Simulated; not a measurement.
# LiF (Fm-3m): Ag_Li, q = −1, part 2 of 2

One charge state (−1) of a substitutional impurity in LiF (Fm-3m), run in a cell of 54 host atoms with 1 Li taken out and 1 Ag put in.

Plane-wave PAW DFT, PBEsol; relaxation and single points of a defect supercell at fixed charge in a uniform background.

So far: Starting point; Relaxing the atoms, PBEsol.

## Step 3: Single point

Level of this step: plane-wave PAW DFT, PBEsol; single point of a charged defect supercell on the structure relaxed with PBEsol; PAW set soft_1.

Defect states can disperse in a cell of this size, so the energy is taken again at a 2×2×2 shifted mesh, on the relaxed structure. This run also reports how far each state near the gap is spread, and the spin density at the nuclei.

The sampling is now a 2×2×2 shifted mesh.

File qm1_M1.point/input.yaml:

```yaml
crystal:
  checkpoint: "../qm1_M1.relax.run"
  host: checkpoint
total_charge: -1
basis:
  ecutwfc: 420
  xc_grid: 2
hamiltonian:
  xc: pbesol
  pseudopotentials: { kind: paw, paw: { folder: soft_1 }, xc_functional: pbe }
kpoints:
  mp_grid: { grid: [2, 2, 2], shift: [0.5, 0.5, 0.5] }
magnetization:
  spin_polarized: true
  initial_magnetization: 1
  spin_locking: { lock_magnetization: hard }
scf:
  occupations: { method: fermi_dirac, width: 0.01 }
  max_iter: 100
output:
  forces: true
  eigenvalues: true
  charged_corrections:
    epsilon: 2.09
    static_epsilon: 9.46
    defect_position: [0.666667, 0.666667, 0.333333]
  eigenstates: { localisation: true }
  populations: true
  efg: {}
  band_densities: [{ bands: [v1, v1] }, { bands: [c1, c1] }]
  write_density: true
  write_potential: true
  volumetric_format: npy
checkpoint:
  read: "../qm1_M1.relax.run"
  write: "../qm1_M1.point.run"
  compress: false
  write_wavefunctions: false
  write_every: 100000
```

The run is started by

```sh
dft run input.yaml --threads 4 --pin off --max-ram 7536MiB --backend cpu --events-out ev --progress --plain --runs-dir out
```

Numbers of over 12 decimals in the logs are rounded to 6 here.

The log of the run:

```text
[...]
crystal.checkpoint: the structure is that of <dir>, a `relax` run, at its step 5: its result, under pbesol at a charge of -1 e; 54 atoms read, 0 with a starting moment; crystal.structure_sha256 for this input is
Ag: output.efg is read without spin–orbit coupling, which moves field gradients at and beside such atoms by some per cent and up to a factor of two; PAW files take it under magnetization.noncollinear and magnetization.spin_orbit
[...]
Crystal: 54 atoms, lattice volume = 434.138 Å³
Basis set: ecut = 420 eV, 8441 PW (Γ), exchange–correlation on 120×120×120 points (8 copies of the dense FFT grid, shifted against one another)
Bands: 198, of which v1, the nominal top of the filled ones, is band 144 counted from 1 (143 counted from 0)
Symmetry: 1 space group operations
[...]
k-points: 4 of 8 (time reversal used)
[...]
Starting moments: Σ|m| = 1 μB on 54 of 54 sites; this step starts from the density that it was given
[...]
iter 1 solved again at ethr=8.14e-7 eV; its pass at ethr=3.10e-3 eV (dr2=2.34e-3 eV) is discarded
[...]
SCF iter   8: F=-34481.718686 eV  HF=-34481.718686 eV  |F-HF|=1.59e-9  |Δ(HF+E_count)|=   1.52e-9  Δρ=4.42e-7 (↑4.42e-7 ↓4.21e-7)  dr2=1.89e-9  dr2_m=8.87e-12  M=1.000 μB ∫|m|=1.037 μB  ethr=1.96e-12  ⟨swp⟩=5.5  Hψ=5776  notcnv=0
SCF 1 converged in 8 iterations: F = -34481.718686 eV  dr2 = 1.89e-9
[...]
SCF converged after 8 iterations
Stability checked in part: among states of this total moment the steps that led to this state did not find it unstable. No probe was made; neither looks for a lower state of another moment (fixed_total_moment; see scf.lower_state_search)
Magnetization: 1.0000 μB (144.0000 up, 143.0000 down)
Absolute magnetization: 1.0502 μB (∫|ρ↑−ρ↓|, with the PAW one-centre terms)
[...]
Per-site moments (μB) at R_I (Å): [(0.00118655, 0.717165), (0.000531606, 0.823219), (0.000232882, 0.822865), [... 51 left out ...]
Free energy (F): -34481.718686 eV
[...]
Internal energy: -34481.718686 eV  (E = F + TS)
E sigma→0 (E₀):  -34481.718686 eV
Fermi energy:    8.744719 (↑ 9.876127, ↓ 6.883492) eV
[...]
--- Forces (eV/Å), atoms counted from 1 ---
  atom   1  Li    -0.00176868     0.00193260    -0.00683592
  atom   2  F     -0.00173431    -0.00114784     0.00318433
  [... 6 atoms left out ...]
  atom   9  Li     0.01569075    -0.01346429     0.00102134
  [... 3 atoms left out ...]
  atom  13  Li     0.01474149     0.00222557    -0.01484940
  [... 1 atom left out ...]
  atom  15  Li     0.00038135    -0.00786869    -0.00888883
  [... 12 atoms left out ...]
  atom  28  F      0.01314101     0.00664981    -0.03195005
  [... 3 atoms left out ...]
  atom  32  F      0.01634002    -0.03351838     0.00985181
  [... 1 atom left out ...]
  atom  34  F      0.03085823    -0.01119310    -0.00799258
  [... 9 atoms left out ...]
  atom  44  F     -0.03287936     0.01504131     0.01342894
  [... 1 atom left out ...]
  atom  46  F     -0.01505425     0.03093075    -0.00356884
  [... 3 atoms left out ...]
  atom  50  F     -0.01029093    -0.00699832     0.03224979
  atom  51  Ag     0.00085308     0.00065045    -0.00229094
  [... 3 atoms left out ...]
  max |Σ_I F_I| component: 3.11e-7 eV/Å
--- PAW observables at the nuclei: V_zz in 10²¹ V/m², potentials from the cell's mean, atoms counted from 1 ---
  [... 16 lines on atoms farther from the defect left out ...]
  atom   9  Li V_zz =    -0.055138   η = 0.0411   by run symmetry: allowed
            electrostatic potential = -167.240437 V   contact ρ = 93.014454 e/Å³   contact ρ_s (e/Å³): all electrons +0.040835, valence +0.040572
  [... 6 lines on atoms farther from the defect left out ...]
  atom  13  Li V_zz =    -0.055647   η = 0.0622   by run symmetry: allowed
[...]
atom  15  Li V_zz =    -0.057269   η = 0.0835   by run symmetry: allowed
[...]
atom  28  F  V_zz =    -0.897997   η = 0.0059   by run symmetry: allowed
[...]
atom  32  F  V_zz =    -0.892899   η = 0.0017   by run symmetry: allowed
[...]
atom  34  F  V_zz =    -0.892387   η = 0.0063   by run symmetry: allowed
[...]
atom  44  F  V_zz =    -0.891336   η = 0.0115   by run symmetry: allowed
[...]
atom  46  F  V_zz =    -0.889593   η = 0.0027   by run symmetry: allowed
[...]
atom  50  F  V_zz =    -0.885141   η = 0.0074   by run symmetry: allowed
[...]
atom  51  Ag V_zz =    -0.100842   η = 0.6028   by run symmetry: allowed
[...]
--- Charged-cell corrections in eV (Makov–Payne, q = -1.000 e, ε = 2.090 of the electrons, 9.460 with the ions) ---
[...]
E_corr1          = +1.314032  (monopole, q²α_M/2εL)
  F Makov-Payne    = n/a  (the rows are of the electrons' constant alone; dft place-levels tells what screens the charge)
[...]
--- Band table (eV; the first three rows and the last of 8) ---
[...]
[... further k-points left out ...]
--- Löwdin populations: 54 sites ---
  site symbol       q [e]    m [muB]
     0     Li      2.2242     0.0014
     1      F      7.7235     0.0013
  [... 6 atoms left out ...]
     8     Li      2.2428     0.0168
  [... 3 atoms left out ...]
    12     Li      2.2429     0.0169
  [... 1 atom left out ...]
    14     Li      2.2429     0.0169
  [... 12 atoms left out ...]
    27      F      7.7169     0.0331
  [... 3 atoms left out ...]
    31      F      7.7169     0.0333
  [... 1 atom left out ...]
    33      F      7.7168     0.0334
  [... 9 atoms left out ...]
    43      F      7.7168     0.0333
  [... 1 atom left out ...]
    45      F      7.7168     0.0335
  [... 3 atoms left out ...]
    49      F      7.7168     0.0337
    50     Ag     18.7799     0.5174
  [... 3 atoms left out ...]
  spilling = 0.005861 (of n_electrons = 287.000000)
--- Band densities, each state counted as filled ---
  window                                       electrons  max residual (eV)  cut levels
  bands: [v1, v1]                    1.000000 + 1.000000             2.0e-4           0
  bands: [c1, c1]                    1.000000 + 1.000000             1.3e-4           0
```

Wall time 76 s (4 threads of Arm Neoverse V1, shared host); peak memory 2.1 GiB.

Reading the cycles: dr2 is the Hartree energy of the density residual (eV), the measure of convergence; HF is the Harris–Foulkes estimate of the energy, which meets the free energy F at convergence.

Under PBEsol at a 2×2×2 shifted mesh the largest force component on this structure is 0.03 eV/Å.

From eigenstates.tsv, first k-point; energies on the run's zero. The participation number counts the atoms that a state is spread over, of 54; bands count from 0.

```
spin  band  energy (eV)  occupation  participation  largest share on  share
down   137        1.769        1.00           18.3               F50   0.10
down   138        3.777        1.00            1.4              Ag51   0.86
down   139        3.777        1.00            1.4              Ag51   0.86
down   140        3.778        1.00            1.4              Ag51   0.86
down   141        4.833        1.00            1.7              Ag51   0.76
down   142        4.833        1.00            1.7              Ag51   0.76
down   143        8.917        0.00            8.3              Ag51   0.31
down   144       11.250        0.00           47.2                F6   0.05
down   145       11.782        0.00           33.5              Ag51   0.10
down   146       11.941        0.00           21.0              Ag51   0.13
down   147       11.947        0.00           21.1              Ag51   0.13
  up   138        3.625        1.00            1.4              Ag51   0.84
  up   139        3.625        1.00            1.4              Ag51   0.84
  up   140        3.625        1.00            1.4              Ag51   0.84
  up   141        4.722        1.00            1.7              Ag51   0.75
  up   142        4.722        1.00            1.7              Ag51   0.75
  up   143        8.464        1.00            8.0              Ag51   0.31
  up   144       11.180        0.00           48.6              Ag51   0.05
  up   145       11.528        0.00           34.1              Ag51   0.10
  up   146       11.585        0.00           17.9              Ag51   0.15
  up   147       11.592        0.00           17.9              Ag51   0.15
  up   148       12.210        0.00           47.1               F52   0.04
```

Under PBEsol at the first k-point of a 2×2×2 shifted mesh, the highest filled state is spin up, spread over 8 of 54 atoms, and the lowest empty one, 0.45 eV above it, is spin down, spread over 8 of 54 atoms.

Löwdin populations of the atoms near the centre, and their excess over far atoms of the same element, which can also hold differences between inequivalent host sites (the log counts sites from 0):

```
atom  distance from the centre (Å)  electrons  excess
Ag51                          0.00     18.780       -
 F44                          2.35      7.717  -0.007
 F46                          2.35      7.717  -0.007
 F50                          2.35      7.717  -0.007
 F28                          2.35      7.717  -0.006
 F32                          2.35      7.717  -0.007
 F34                          2.35      7.717  -0.007
Li15                          2.82      2.243   0.019
```

The largest moments in the atoms' spheres: Ag51 0.11, F50 0.04, F46 0.04, F34 0.04, F44 0.04, F32 0.04 μB.

Contact couplings A = (2/3) μ0 ge μB gN μN ρs / (2S h), for each element's most abundant magnetic isotope:

```
atom  isotope  distance from the centre (Å)  contact spin density (e/Å³)  A (MHz)
Ag51    107Ag                          0.00                         61.4  -1654.7
 F50      19F                          2.35                         1.28    795.7
 F46      19F                          2.35                         1.27    791.1
 F34      19F                          2.35                         1.27    790.4
 F44      19F                          2.35                         1.26    787.3
 F32      19F                          2.35                         1.26    787.3
 F28      19F                          2.35                         1.25    782.3
  F8      19F                          3.48                        0.112     69.9
 F52      19F                          3.48                        0.112     69.6
 F20      19F                          3.48                        0.111     69.4
```

Spin density in the ac plane at fractional y = 0.667, through the centre, with atoms of Li and Ag within 0.45 Å of it.

Ten even steps from '0' (-1.05 × 1e-2 e/Å³) to '9' (9.92 × 1e-2 e/Å³), each cell a mean:
```
110000000000000111111110
010000000000000010000000
000000000000000000000000
000000000000000000000000
000000000000000000000000
000000000000000000000000
000000111011110110000000
000000111111111111000000
000000001111111110000000
000000011111111111100000
000000011112222221111000
000000011122334332111100
000000011123444443211110
000000011123431124321110
100000011123430211432110
110000111112440791243211
110000011112342262143211
100000000011234200143211
100000000011123433343211
110000000011112344443211
110000000001111223332211
110000000000111112222111
100000000000000111111111
110000000000000111111111
```
Columns run along a (8.5 Å), rows up along c (8.5 Å). Atoms in or near the plane, at fractional coordinates: Li at (0.00, 0.00), Li at (0.00, 0.33), Li at (0.00, 0.67), Li at (0.33, 0.00), Li at (0.33, 0.33), Li at (0.33, 0.67), Li at (0.67, 0.00), Ag at (0.67, 0.33), Li at (0.67, 0.67).

Electrostatic potential energy in the ac plane at fractional y = 0.667, through the centre, with atoms of Li and Ag within 0.45 Å of it. With pseudopotentials it is smooth inside the atoms' cores, unlike the true potential.

Ten even steps from '_' (-28 eV) to '@' (8 eV), each cell a mean:
```
__::**@@@@@@##--__..**@@@@@@%%--__..**@@@@@@##--
++++##@@@@@@@@##++==##@@@@@@@@##++++##@@@@@@@@##
%%%%%%@@@@@@@@@@%%%%%%@@@@@@@@@@%%%%%%@@@@@@@@@@
@@@@@@@@@@@@@@@@@@@@@@@@@@@@@@@@@@@@@@@@@@@@@@@@
@@@@@@@@@@@@@@@@@@@@@@@@@@@@@@@@@@@@@@@@@@@@@@@@
%%@@@@@@@@%%##**%%@@@@@@@@%%##**%%@@@@@@@@%%##**
--##@@@@@@%%==::--##@@@@@@%%==..--##@@@@@@%%==..
__--%%@@@@%%++____--%%@@@@@@++____--%%@@@@%%++__
__::**@@@@@@##--__..**@@@@@@##--__..**@@@@@@##--
++==##@@@@@@@@##++==##@@@@@@@@##++==##@@@@@@@@##
@@%%%%@@@@@@@@@@@@%%%%@@@@@@@@@@@@%%%%@@@@@@@@@@
@@@@@@@@@@@@@@@@@@@@@@@@@@@@@@@@@@@@@@@@@@@@@@@@
@@@@@@@@@@@@@@@@@@@@@@@@@@##**##%%@@@@@@@@@@@@@@
%%@@@@@@@@%%##**%%@@@@@@%%++::::==##@@@@@@%%##**
--##@@@@@@%%==..--##@@@@%%==::------##@@@@%%==..
__--%%@@@@%%++____--%%@@@@++::**##----%%@@%%++__
__::**@@@@@@##--__..**@@@@%%----**--::##@@@@##--
++==##@@@@@@@@##++==##@@@@@@##--::::::**@@@@@@##
%%%%%%@@@@@@@@@@@@%%%%@@@@@@@@%%++====##@@@@@@@@
@@@@@@@@@@@@@@@@@@@@@@@@@@@@@@@@@@%%%%@@@@@@@@@@
@@@@@@@@@@@@@@@@@@@@@@@@@@@@@@@@@@@@@@@@@@@@@@@@
%%@@@@@@@@%%##**%%@@@@@@@@%%##**%%@@@@@@@@%%##**
--##@@@@@@%%==::--##@@@@@@%%==..--##@@@@@@%%==..
__--%%@@@@%%++____--%%@@@@@@++____--%%@@@@%%++__
```
Columns run along a (8.5 Å; values clipped at the 3rd and 97th percentile), rows up along c (8.5 Å). Atoms in or near the plane, at fractional coordinates: Li at (0.00, 0.00), Li at (0.00, 0.33), Li at (0.00, 0.67), Li at (0.33, 0.00), Li at (0.33, 0.33), Li at (0.33, 0.67), Li at (0.67, 0.00), Ag at (0.67, 0.33), Li at (0.67, 0.67).

Valence density in the ac plane at fractional y = 0.667, through the centre, with atoms of Li and Ag within 0.45 Å of it. It is the smooth field of the valence electrons, not physical close to the nuclei.

Ten steps, logarithmic in the rise over the least value, from '_' (0 e/Å³) to '@' (19 e/Å³), each cell a mean:
```
##++..________==##++..________==##++..________==
--::____________::::____________::::____________
________________________________________________
________________________________________________
________________________________________________
______________..______________..______________..
==..________--++++..________::++==..________--++
##==________--####==________::####==________--##
##++..________++##++..________++##++..________++
::::____________::::____________::::____________
________________________________________________
__________________________....__________________
________________________..::----::______________
______________..________..==****++::..________..
==..________--++==..____..==##@@%%**::______--++
##==________--####==____..--##@@@@%%++..____--##
##++..________++##++..____::++%%@@%%**::______++
--::____________----________::++####**--..______
______________________________::--====::..______
________________________________........________
________________________________________________
______________..______________..______________..
==..________--++==..________::++==..________--++
##==________--####==________::####==________--##
```
Columns run along a (8.5 Å), rows up along c (8.5 Å). Atoms in or near the plane, at fractional coordinates: Li at (0.00, 0.00), Li at (0.00, 0.33), Li at (0.00, 0.67), Li at (0.33, 0.00), Li at (0.33, 0.33), Li at (0.33, 0.67), Li at (0.67, 0.00), Ag at (0.67, 0.33), Li at (0.67, 0.67).

From the caveats of place-levels on the PBEsol run of this state at a 2×2×2 shifted mesh, each cut to its opening words:

- charge −1 (1 μB): its alignment with the host at atomic sites is doubtful: the cell is too small to show whether the defect's potential has decayed: take a larger one

## Step 4: Summary of results

| Quantity | Value |
| --- | --- |
| charge | −1 |
| total moment | 1.00 μB, locked in the input |
| energy gained in the first finished relaxation of this state as set up | 5.65 eV, from the randomly displaced start |
| largest displacement from the ideal sites | 0.35 Å |
| neighbours of Ag51 | F 2.35, F 2.35, F 2.35, F 2.35, F 2.35, F 2.35 Å |
| correction by place-levels, image charge and alignment (PBEsol) | -0.34 eV |
| move of Ag51 off its site | 0.01 Å |
| highest filled state at the first k-point | spin up, spread over 8 of 54 atoms |
| lowest empty state at the first k-point | 0.45 eV above it, spin down, spread over 8 of 54 atoms |
| largest contact hyperfine coupling | -1655 MHz (107Ag, Ag51) |

**Reading.** At charge −1 the cell relaxes by 5.65 eV from its start (a figure that depends in part on that start) in its first finished relaxation; after the last one (PBEsol) atoms stand up to 0.35 Å from the ideal sites; at the first k-point the highest filled state is spread over 8 of 54 atoms and the lowest empty one lies 0.45 eV above it. place-levels (PBEsol) holds charge −1 at 1 μB, and puts (0/−1) at 7.52 eV above the valence top, with a gap of 9.06 eV. The energy fell by 5.654 eV from the randomly displaced start; against the sites as typed, F50 ends farthest off, by 0.35 Å, once the mean shift is taken out. Against a neutral run at the same places, place-levels reads the difference in charge as narrow (1.10 Å where it is widest against the cell, wide from 1.20 Å); the carrier so read can be that of either run. Keep in mind: the images are only 8.5 Å apart; PBEsol makes the gap too small and tends to spread out bound carriers; spin–orbit coupling, which can matter with heavy atoms, is left out.

[Logs are printed without paths, hosts, clocks, repeated set-up lines and the standing remarks that a program may print on its own settings, such as how far it seeks lower states.]

[Hosts, paths, dates, database ids (printed as entryN), source tags and the programs' standing remarks are cut or masked in the printed files.]

[A defect's name tells the site on which it was built; relaxed atoms can leave that site.]

[For some hosts the program warned that the k-mesh of the response run may be too coarse for force constants and the static dielectric constant; such warnings are not shown here.]
